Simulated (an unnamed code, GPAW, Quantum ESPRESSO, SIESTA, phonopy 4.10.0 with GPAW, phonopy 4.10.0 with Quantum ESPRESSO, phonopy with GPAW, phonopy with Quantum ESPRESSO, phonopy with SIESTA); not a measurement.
# SiC (Moissanite): frozen phonons in the unit cell

Is this structure of SiC (Moissanite) stable at the zone centre, and do the programs agree?

Calculated with Quantum ESPRESSO 7.5; DFT LDA, plane waves, GBRV ultrasoft pseudopotentials (first level).

Report form: the programs' logs are mostly left out.

**1. Starting point**

Symmetry: P6_3mc, No. 186, hexagonal system. Conventional cell: a = 3.076 Å, b = 3.076 Å, c = 5.048 Å, α = 90.00°, β = 90.00°, γ = 120.00°. Si has 4 C at 1.87 to 1.94 Å nearest. Nearest to C lie 4 Si at 1.87 to 1.94 Å. Farther neighbours are not listed.

Structure file:

```cif
data_structure
_symmetry_space_group_name_H-M 'P6_3mc'
_symmetry_Int_Tables_number 186
_cell_length_a 3.0760
_cell_length_b 3.0760
_cell_length_c 5.0480
_cell_angle_alpha 90.000
_cell_angle_beta 90.000
_cell_angle_gamma 120.000
_cell_volume 41.36
loop_
_atom_site_label
_atom_site_type_symbol
_atom_site_symmetry_multiplicity
_atom_site_Wyckoff_symbol
_atom_site_fract_x
_atom_site_fract_y
_atom_site_fract_z
_atom_site_occupancy
Si1 Si 2 b 0.33333 0.66667 0.00000 1
C1 C 2 b 0.33333 0.66667 0.38500 1
```

**2. A probe with smearing**

A cheap run with smearing and empty bands tells whether the crystal has a gap, which sets the smearing width and the k meshes later on.

This step: DFT LDA, scalar-relativistic, plane waves, PAW; PAW set soft_1 (unnamed code).

input.yaml reads:

```yaml
crystal:
  lattice:
    - [3.076, 0.0, 0.0]
    - [-1.538, 2.663894142, 0.0]
    - [0.0, 0.0, 5.048]
  atoms:
    - { symbol: Si, position: [0.3333333333, 0.6666666667, 0.0] }
    - { symbol: Si, position: [0.6666666667, 0.3333333333, 0.5] }
    - { symbol: C, position: [0.3333333333, 0.6666666667, 0.385] }
    - { symbol: C, position: [0.6666666667, 0.3333333333, 0.885] }
kpoints:
  mp_grid: { grid: [6, 6, 4] }
hamiltonian:
  xc: lda
  pseudopotentials: { kind: paw, paw: { folder: soft_1 }, xc_functional: pbe }
scf:
  occupations: { method: gaussian, width: 0.1 }
output:
  forces: true
  stress: true
  eigenvalues: true
```

Started as:

```
$ dft run input.yaml --threads 4 --pin off --max-ram 9216MiB --backend cpu --events-out ev --progress --plain --runs-dir out
```

Run time: 1.6 s. Hardware: 4 threads of Intel Xeon at 2.50GHz (Skylake/Cascade Lake), shared host; peak memory 0.3 GiB; 2.7 s of CPU time.

Numbers from this step:

```
pressure          : -3.977 GPa
gap on the k-mesh : 2.210 eV
volume per atom   : 10.34 Å³
```

A gap of 2.2 eV opens on this mesh, so the crystal is taken as an insulator; the start stands at -4.0 GPa.

**3. The level's own cell, Quantum ESPRESSO LDA**

A level has its own equilibrium cell, which is sought here; levels that aren't relaxed below take the first one's cell. Plane waves with GBRV ultrasoft potentials: the basis doesn't move with the atoms and converges with the cutoff.

This step: DFT LDA, plane waves, GBRV ultrasoft pseudopotentials (Quantum ESPRESSO 7.5).

relax.py reads:

```python
import os
import numpy as np
from ase.io import read, write
from ase.calculators.espresso import Espresso, EspressoProfile
from ase.constraints import FixSymmetry
from ase.optimize import BFGS
from ase.filters import FrechetCellFilter

def calculator(label):
    return Espresso(profile=EspressoProfile(command='mpirun -n 4 pw.x -nk 4', pseudo_dir=os.path.abspath('pseudo')), directory=label,
                    pseudopotentials={'Si': 'Si.upf', 'C': 'C.upf'}, kpts=(9, 9, 6),
                    input_data=dict(ecutwfc=61.0, ecutrho=366.0, occupations='smearing', smearing='gaussian', degauss=0.002, conv_thr=1e-10,
                                    mixing_beta=0.7, electron_maxstep=200, tprnfor=True, tstress=True))

atoms = read('POSCAR')
atoms.set_constraint(FixSymmetry(atoms, symprec=1e-3))
atoms.calc = calculator('relax')
opt = BFGS(FrechetCellFilter(atoms), trajectory='relax.traj')
if not opt.run(fmax=0.002, steps=80):
    raise RuntimeError('relaxation not converged')
print('cell', atoms.cell.cellpar().round(4), 'volume per atom', round(atoms.get_volume() / len(atoms), 4))
```

POSCAR reads:

```
Si C 
 1.0000000000000000
     3.0760000000000001    0.0000000000000000    0.0000000000000000
    -1.5380000000000000    2.6638941420000002    0.0000000000000000
     0.0000000000000000    0.0000000000000000    5.0480000000000000
 Si  C  
   2   2
Direct
  0.3333333332999999  0.6666666667000000  0.0000000000000000
  0.6666666667000000  0.3333333333000000  0.5000000000000000
  0.3333333332999999  0.6666666667000000  0.3850000000000000
  0.6666666667000000  0.3333333333000000  0.8850000000000000
```

Started as:

```
$ python relax.py
```

The steps of the relaxation:

| step | energy less that of the first step (eV) | largest force (eV/Å) | volume (Å³) |
| --- | --- | --- | --- |
| 1 | 0.0000 | 0.7336 | 41.36 |
| 2 | -0.0274 | 0.4152 | 41.25 |
| 3 | -0.0419 | 0.1071 | 40.99 |
| 4 | -0.0432 | 0.0470 | 40.94 |
| 5 | -0.0455 | 0.0355 | 40.67 |
| 6 | -0.0457 | 0.0175 | 40.58 |
| 7 | -0.0457 | 0.0025 | 40.56 |
| 8 | -0.0457 | 0.0003 | 40.57 |
| 9 | -0.0457 | 0.0022 | 40.57 |
| 10 | -0.0457 | 0.0019 | 40.57 |

```csv
"conventional cell, symmetrised",before,after,change
a (Å),3.076,3.056,-0.6 %
b (Å),3.076,3.056,-0.6 %
c (Å),5.048,5.015,-0.6 %
volume (Å³/atom),10.34,10.14,-1.9 %
```

The atoms that moved most (Å, as changes of fractional coordinates times the final cell):

```
atom     dx     dy      dz  length
 Si2  0.000  0.000   0.023   0.023
  C3  0.000  0.000  -0.023   0.023
  C4  0.000  0.000  -0.023   0.023
 Si1  0.000  0.000   0.023   0.023
```

The relaxed structure:

```
CELL_PARAMETERS angstrom
3.05616 0.00000 0.00000
-1.52808 2.64671 0.00000
0.00000 0.00000 5.01539
ATOMIC_POSITIONS crystal
Si 0.33333 0.66667 0.00460
Si 0.66667 0.33333 0.50460
C 0.33333 0.66667 0.38040
C 0.66667 0.33333 0.88040
```

Worked out from the results:

| Property | Result |
| --- | --- |
| volume per atom | 10.14 Å³ |

The cutoff is raised for this step, since the stress converges more slowly than the forces and a low one would shrink the cell.

**4. Forces on displaced atoms, Quantum ESPRESSO LDA (own cell)**

At the zone centre all cells move alike, so single atoms of the unit cell are moved, by 0.02 Å along the few directions that symmetry leaves unlike.

forces.py reads:

```python
import os
import numpy as np
from ase.io import read, write
from ase.calculators.espresso import Espresso, EspressoProfile
from glob import glob

def calculator(label):
    return Espresso(profile=EspressoProfile(command='mpirun -n 4 pw.x -nk 4', pseudo_dir=os.path.abspath('pseudo')), directory=label,
                    pseudopotentials={'Si': 'Si.upf', 'C': 'C.upf'}, kpts=(9, 9, 6),
                    input_data=dict(ecutwfc=45.0, ecutrho=270.0, occupations='smearing', smearing='gaussian', degauss=0.002, conv_thr=1e-10,
                                    mixing_beta=0.7, electron_maxstep=200, tprnfor=True, tstress=False))

forces = []
for name in sorted(glob('POSCAR-*')):
    atoms = read(name, format='vasp')
    atoms.calc = calculator(name.replace('POSCAR', 'disp'))
    forces.append(atoms.get_forces())
    print(name, 'energy', round(atoms.get_potential_energy(), 6), 'eV  largest force', round(float(abs(forces[-1]).max()), 5), 'eV/A', flush=True)
np.save('forces.npy', np.array(forces))
```

POSCAR reads:

```
Si C 
 1.0000000000000000
     3.0561581773770361    0.0000000000000000    0.0000000000000000
    -1.5280790886885181    2.6467106195920618    0.0000000000000000
     0.0000000000000000    0.0000000000000000    5.0153930999999998
 Si  C  
   2   2
Direct
  0.3333333333333333  0.6666666666666666  0.0046034000000001
  0.6666666666666666  0.3333333333333333  0.5046034000000000
  0.3333333333333333  0.6666666666666666  0.3803966000000000
  0.6666666666666666  0.3333333333333333  0.8803966000000000
```

displace.py reads:

```python
import phonopy
from phonopy.interface.calculator import read_crystal_structure, write_supercells_with_displacements

cell, info = read_crystal_structure('POSCAR', interface_mode='vasp')
ph = phonopy.Phonopy(cell, supercell_matrix=[1, 1, 1], primitive_matrix='P')
ph.generate_displacements(distance=0.02)
write_supercells_with_displacements('vasp', ph.supercell, ph.supercells_with_displacements)
ph.save('phonopy_disp.yaml')
print(len(ph.supercells_with_displacements), 'displaced supercells of', len(ph.supercell), 'atoms')
```

Started as:

```
$ python displace.py
$ python forces.py
```

The largest force components lie between 0.41 and 0.49 eV/Å. The forces are taken at 45 Ry, well under the cutoff of the relaxation, so they carry a larger basis error.

**5. Force constants by phonopy, Quantum ESPRESSO LDA (own cell)**

Forces over shifts give the constants, symmetry fills in the rest, and the drift of the forces is removed so that the acoustic modes vanish at Γ.

phonons.py reads:

```python
import numpy as np
import phonopy

ph = phonopy.load('phonopy_disp.yaml', produce_fc=False, is_nac=False)
f = np.load('forces.npy')
ph.forces = f - f.mean(axis=1, keepdims=True)
ph.produce_force_constants()
ph.symmetrize_force_constants()
ph.run_qpoints([[0, 0, 0]])
print('THz', np.round(ph.qpoints.frequencies[0], 3))
ph.set_irreps([0, 0, 0], degeneracy_tolerance=0.05)
ph.show_irreps()
```

Started as:

```
$ python phonons.py
```

Worked out from the results:

```
highest optical zone-centre mode (no LO-TO term) : 841.6 cm⁻¹
lowest optical zone-centre mode                  : 257.8 cm⁻¹
```

No LO-TO term; unit eigenvectors of the mass-weighted matrix. Modes at Γ, with each element's share of the kinetic energy:

| mode | frequency (cm⁻¹) | Si % | C % |
| --- | --- | --- | --- |
| 1 | 0.0 | 70 | 30 |
| 2 | 0.0 | 70 | 30 |
| 3 | 0.0 | 70 | 30 |
| 4 | 257.8 | 74 | 26 |
| 5 | 257.8 | 74 | 26 |
| 6 | 599.4 | 100 | 0 |
| 7 | 768.2 | 26 | 74 |
| 8 | 768.2 | 26 | 74 |
| 9 | 772.2 | 30 | 70 |
| 10 | 801.6 | 30 | 70 |
| 11 | 801.6 | 30 | 70 |
| 12 | 841.6 | 0 | 100 |

Displacements in mode 5 (257.8 cm⁻¹), the largest set to 1:
```
Si1  1.00 -0.19  0.00
Si2 -1.00  0.19  0.00
C3  -0.92  0.18  0.00
C4   0.92 -0.18  0.00
```

Displacements in mode 12 (841.6 cm⁻¹), the largest set to 1:
```
Si1  0.00  0.00  0.01
Si2  0.00  0.00 -0.01
C3   0.00  0.00  1.00
C4   0.00  0.00 -1.00
```

The lowest optical mode at Γ lies at 258 cm⁻¹.

**6. The level's own cell, GPAW LDA**

A level has its own equilibrium cell, which is sought here; levels that aren't relaxed below take the first one's cell. Plane waves don't move with the atoms and converge with the cutoff; the PAW setups add fixed atomic parts.

This step: DFT LDA, scalar-relativistic, plane waves, GPAW PAW setups (GPAW 26.7.0).

relax.py reads:

```python
import os
import numpy as np
from ase.io import read, write
from gpaw import GPAW, PW, FermiDirac
from ase.constraints import FixSymmetry
from ase.optimize import BFGS
from ase.filters import FrechetCellFilter

def calculator(label):
    return GPAW(mode=PW(850), xc='LDA', kpts={'size': (9, 9, 6), 'gamma': True}, occupations=FermiDirac(0.01),
                convergence={'forces': 1e-4, 'density': 1e-7}, maxiter=200, txt=label + '.txt')

atoms = read('POSCAR')
atoms.set_constraint(FixSymmetry(atoms, symprec=1e-3))
atoms.calc = calculator('relax')
opt = BFGS(FrechetCellFilter(atoms), trajectory='relax.traj')
if not opt.run(fmax=0.002, steps=80):
    raise RuntimeError('relaxation not converged')
print('cell', atoms.cell.cellpar().round(4), 'volume per atom', round(atoms.get_volume() / len(atoms), 4))
```

POSCAR is that of step 4.

Started as:

```
$ mpirun -n 4 gpaw python relax.py
```

The steps of the relaxation:

| step | energy less that of the first step (eV) | largest force (eV/Å) | volume (Å³) |
| --- | --- | --- | --- |
| 1 | 0.0000 | 0.0023 | 40.57 |
| 2 | -0.0003 | 0.0010 | 40.60 |
| 3 | -0.0013 | 0.0025 | 40.79 |
| 4 | -0.0013 | 0.0011 | 40.79 |

```csv
"conventional cell, symmetrised",before,after,change
a (Å),3.056,3.062,+0.2 %
b (Å),3.056,3.062,+0.2 %
c (Å),5.015,5.025,+0.2 %
volume (Å³/atom),10.14,10.20,+0.6 %
```

The relaxed structure:

```
Si C
1.0
     3.06173    0.00000    0.00000
    -1.53087    2.65154    0.00000
     0.00000    0.00000    5.02495
Si C
2 2
Direct
  0.33333 0.66667 0.00462
  0.66667 0.33333 0.50462
  0.33333 0.66667 0.38038
  0.66667 0.33333 0.88038
```

Numbers from this step:

```yaml
volume_per_atom: 10.20 Å³
```

Its volume is 0.6 % above that of the first level. The cutoff is raised for this step, since the stress converges more slowly than the forces and a low one would shrink the cell.

**7. Displaced cells, GPAW LDA (own cell)**

forces.py reads:

```python
import os
import numpy as np
from ase.io import read, write
from gpaw import GPAW, PW, FermiDirac
from glob import glob
from ase.parallel import parprint, world

def calculator(label):
    return GPAW(mode=PW(650), xc='LDA', kpts={'size': (9, 9, 6), 'gamma': True}, occupations=FermiDirac(0.01),
                convergence={'forces': 1e-4, 'density': 1e-7}, maxiter=200, txt=label + '.txt')

forces = []
for name in sorted(glob('POSCAR-*')):
    atoms = read(name, format='vasp')
    atoms.calc = calculator(name.replace('POSCAR', 'disp'))
    forces.append(atoms.get_forces())
    parprint(name, 'energy', round(atoms.get_potential_energy(), 6), 'eV  largest force', round(float(abs(forces[-1]).max()), 5), 'eV/A', flush=True)
if world.rank == 0:
    np.save('forces.npy', np.array(forces))
```

POSCAR reads:

```
Si C 
 1.0000000000000000
     3.0617338286218718    0.0000000000000000    0.0000000000000000
    -1.5308669143109359    2.6515392752127318    0.0000000000000000
     0.0000000000000000    0.0000000000000000    5.0249513999999991
 Si  C  
   2   2
Direct
  0.3333333333333334  0.6666666666666667  0.0046202000000000
  0.6666666666666666  0.3333333333333334  0.5046202000000000
  0.3333333333333334  0.6666666666666667  0.3803798000000000
  0.6666666666666666  0.3333333333333334  0.8803798000000002
```

displace.py is that of step 4.

Started as:

```
$ python displace.py
$ mpirun -n 4 gpaw python forces.py
```

Numbers from this step:

| Quantity | Value |
| --- | --- |
| net force left over, by displaced cell | 5.00e-5, 5.00e-5, 2.00e-5, 7.00e-5 eV/Å |

The largest force components lie between 0.41 and 0.49 eV/Å. The forces are taken at 650 eV, well under the cutoff of the relaxation, so they carry a larger basis error.

**8. From forces to phonons, GPAW LDA (own cell)**

phonons.py is that of step 5.

Started as:

```
$ python phonons.py
```

Numbers from this step:

| Item | Value |
| --- | --- |
| highest optical zone-centre mode (no LO-TO term) | 840.9 cm⁻¹ |
| lowest optical zone-centre mode | 256.7 cm⁻¹ |

No LO-TO term; unit eigenvectors of the mass-weighted matrix. The modes at Γ (shares of kinetic energy by element, %):

```
mode  frequency (cm⁻¹)  Si %  C %
   1               0.0    70   30
   2               0.0    70   30
   3               0.0    70   30
   4             256.7    74   26
   5             256.7    74   26
   6             600.3   100    0
   7             768.6    26   74
   8             768.6    26   74
   9             772.8    30   70
  10             801.7    30   70
  11             801.7    30   70
  12             840.9     0  100
```

The highest optical mode goes from 841.6 cm⁻¹ in the first level to 840.9 cm⁻¹, in a cell 0.6 % larger.

**9. Side by side: Quantum ESPRESSO LDA GBRV ultrasoft 45 (own cell) and GPAW LDA 650 (own cell)**

Modes are matched by rank at each shared wavevector, so modes of unlike symmetry can be paired where their order differs.

Worked out from the results:

* root-mean-square difference: 0.69 cm⁻¹
* largest difference: 1.06 cm⁻¹

Mode numbers are those of the first run; the acoustic modes at Γ are left out. Frequencies side by side, by row:

```
q (reciprocal lattice)  mode  Quantum ESPRESSO LDA GBRV ultrasoft 45 (own cell) (cm⁻¹)  GPAW LDA 650 (own cell) (cm⁻¹)
                 0 0 0     4                                                     257.8                           256.7
                 0 0 0     5                                                     257.8                           256.7
                 0 0 0     6                                                     599.4                           600.3
                 0 0 0     7                                                     768.2                           768.6
                 0 0 0     8                                                     768.2                           768.6
                 0 0 0     9                                                     772.2                           772.8
                 0 0 0    10                                                     801.6                           801.7
                 0 0 0    11                                                     801.6                           801.7
                 0 0 0    12                                                     841.6                           840.9
```

The largest difference on the solved modes is 1.06 cm⁻¹, 0.13 % of the first level's highest frequency.

**10. Relaxing the cell, SIESTA LDA DZP**

A level has its own equilibrium cell, which is sought here; levels that aren't relaxed below take the first one's cell. Strictly confined atomic orbitals (DZP) keep the basis small; forces then carry an error of the basis and a ripple from the real-space grid.

This step: DFT LDA, numerical atomic orbitals (DZP), PseudoDojo norm-conserving pseudopotentials converted to PSML (SIESTA 5.4.2).

relax.py reads:

```python
import os
import numpy as np
from ase.io import read, write
from ase.units import Rydberg
from ase.calculators.siesta import Siesta
from ase.calculators.siesta.parameters import Species
from ase.constraints import FixSymmetry
from ase.optimize import BFGS
from ase.filters import FrechetCellFilter

def calculator(label):
    return Siesta(label='siesta', directory=label, command='mpirun -n 4 siesta < PREFIX.fdf > PREFIX.out', xc='PW92', basis_set='DZP',
                  energy_shift=0.005 * Rydberg, mesh_cutoff=800 * Rydberg, spin='non-polarized', pseudo_path=os.path.abspath('pseudo'), symlink_pseudos=True,
                  species=[Species(symbol=e, basis_set='DZP', pseudopotential=e + '.psml') for e in ['Si', 'C']],
                  fdf_arguments={'kgrid.MonkhorstPack': ['9 0 0 0.0', '0 9 0 0.0', '0 0 6 0.0'], 'SCF.DM.Tolerance': 1e-6, 'MaxSCFIterations': 200, 'SCF.MustConverge': True,
                                 'ElectronicTemperature': '0.01 eV', 'SCF.Mixer.Weight': 0.2, 'SCF.Mixer.History': 8, 'Diag.ParallelOverK': True,
                                 'Grid.CellSampling': ['0.5 0.5 0.0', '0.5 0.0 0.5', '0.0 0.5 0.5']})

atoms = read('POSCAR')
atoms.set_constraint(FixSymmetry(atoms, symprec=1e-3))
atoms.calc = calculator('relax')
opt = BFGS(FrechetCellFilter(atoms), trajectory='relax.traj')
if not opt.run(fmax=0.002, steps=80):
    raise RuntimeError('relaxation not converged')
print('cell', atoms.cell.cellpar().round(4), 'volume per atom', round(atoms.get_volume() / len(atoms), 4))
```

POSCAR reads:

```
Si C 
 1.0000000000000000
     3.0561581773770361    0.0000000000000000    0.0000000000000000
    -1.5280790886885181    2.6467106195920618    0.0000000000000000
     0.0000000000000000    0.0000000000000000    5.0153930999999998
 Si  C  
   2   2
Direct
  0.3333333333333333  0.6666666666666666  0.0046034000000001
  0.6666666666666666  0.3333333333333333  0.5046034000000000
  0.3333333333333333  0.6666666666666666  0.3803966000000000
  0.6666666666666666  0.3333333333333333  0.8803966000000000
```

Started as:

```
$ python relax.py
```

Step by step:

```
step  energy less that of the first step (eV)  largest force (eV/Å)  volume (Å³)
   1                                   0.0000                0.0158        40.57
   2                                  -0.0008                0.0060        40.63
   3                                  -0.0027                0.0183        40.95
   4                                  -0.0027                0.0084        40.96
   5                                  -0.0027                0.0002        40.96
```

```csv
"conventional cell, symmetrised",before,after,change
a (Å),3.056,3.066,+0.3 %
b (Å),3.056,3.066,+0.3 %
c (Å),5.015,5.031,+0.3 %
volume (Å³/atom),10.14,10.24,+1.0 %
```

Final coordinates:

```
Si C
1.0
     3.06615    0.00000    0.00000
    -1.53307    2.65536    0.00000
     0.00000    0.00000    5.03104
Si C
2 2
Direct
  0.33333 0.66667 0.00467
  0.66667 0.33333 0.50467
  0.33333 0.66667 0.38034
  0.66667 0.33333 0.88034
```

Numbers from this step:

| Item | Value |
| --- | --- |
| volume per atom | 10.24 Å³ |

Its volume is 1.0 % above that of the first level.

[end of part 1 of 2]

[Host names and launcher messages were left out of these logs when they were recorded.]

[Logs are printed without paths, hosts, clocks, repeated set-up lines and the standing remarks that a program may print on its own settings, such as how far it seeks lower states.]

[Hosts, paths, dates, database ids (printed as entryN), source tags and the programs' standing remarks are cut or masked in the printed files.]
